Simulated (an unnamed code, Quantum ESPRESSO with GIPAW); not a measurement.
# From a shielding tensor to span, skew and asymmetry: 19F in KMgF3

A GIPAW calculation (PBE, plane-wave PAW, Quantum ESPRESSO with GIPAW in a patched development version; no macroscopic shape term) gives this shielding tensor, in ppm and Cartesian axes, for one F site of KMgF3 (atom 3; bound to Mg2K4; site symmetry 4/mmm):

```
    331.66        0.00        0.00
      0.00      331.66        0.00
      0.00        0.00      337.54
```

The cell is the Pm-3m form of a database entry, static and at 0 K.

To turn shieldings into shifts, lines fitted to measured solids are used. 19F: δ = (115.5 − σ) / 1.179, zero at CFCl3, fitted to 7 measured values, from BaF2, CdF2, KF, LiF, MgF2, NaF and ZnF2, with a scatter of 6.5 ppm r.m.s. (CaF2 fall off this line, as semilocal functionals put their cations' empty d or f shells too low, and are left out), on σ without the shape term. Kinds of site that fitted badly were split off after the misses were seen, so the scatter is that of the points kept.

**Task.** Find the isotropic shielding, the principal values, span and skew, and the reduced anisotropy and asymmetry, and turn them into shifts.

1. The isotropic value is a third of the trace: (331.66 + 331.66 + 337.54) / 3 = 333.6 ppm.

2. Line positions depend to first order on the symmetric part alone, (σ + σᵀ)/2, which here differs from the tensor by rounding at most. Less the isotropic value it is

```
     -1.96        0.00        0.00
      0.00       -1.96        0.00
      0.00        0.00        3.92
```

3. For this traceless matrix D, let p = tr(D²)/6 = 3.842 and q = det(D)/2 = 7.530. With φ = arccos(q / p^(3/2)) / 3 = 0.00°, the eigenvalues are 2√p cos(φ + 120°·m): 3.9, -2.0 and -2.0. So σ11 = 331.7, σ22 = 331.7 and σ33 = 337.5 ppm.

4. Span Ω = σ33 − σ11 = 5.9 ppm. Skew κ = 3(σ_iso − σ22)/Ω = 1.00.

5. In the Haeberlen order, zz is the value farthest from σ_iso (337.5), yy the nearest (331.7). The reduced anisotropy is σ_zz − σ_iso = 3.9 ppm and η = (σ_yy − σ_xx)/(σ_zz − σ_iso) = 0.00. η = 0 and κ = ±1 follow from the axis through the site.

6. On the shift scale δ = (115.5 − σ) / 1.179: δ_iso = -185.0 ppm, δ11 = -183.3, δ22 = -183.3, δ33 = -188.3 ppm. From the shielding alone, a static powder pattern of a rigid site has its edges at δ11 and δ33 and its peak at δ22; dipolar couplings among these abundant spins would blur it. The line's scatter, 6.5 ppm, is the least error to expect on δ_iso. The slope was fitted to isotropic values, so its use on principal values is an assumption.

Wall times in the study that this comes from, which may hold more runs than are used here (PBE, KMgF3, 5 atoms, k-mesh 4×4×4, cutoff 65 Ry), all on 4 MPI ranks of Arm Neoverse V1, shared host:

| program | run | wall time |
| --- | --- | --- |
| Quantum ESPRESSO's pw.x | SCF | 7.8 s |
| Quantum ESPRESSO's gipaw.x | NMR shieldings | 37 s |

Each time is that of one step. Some steps read the files of earlier runs, which need not all be listed here.

[Banner, clock, file and message-heading lines were taken out of the pw.x and gipaw.x logs.]

[Logs are printed without paths, hosts, clocks, repeated set-up lines and the standing remarks that a program may print on its own settings, such as how far it seeks lower states.]

[Hosts, paths, dates, database ids (printed as entryN), source tags and the programs' standing remarks are cut or masked in the printed files.]

[This study's Quantum ESPRESSO runs used a patched development version (8.0dev).]
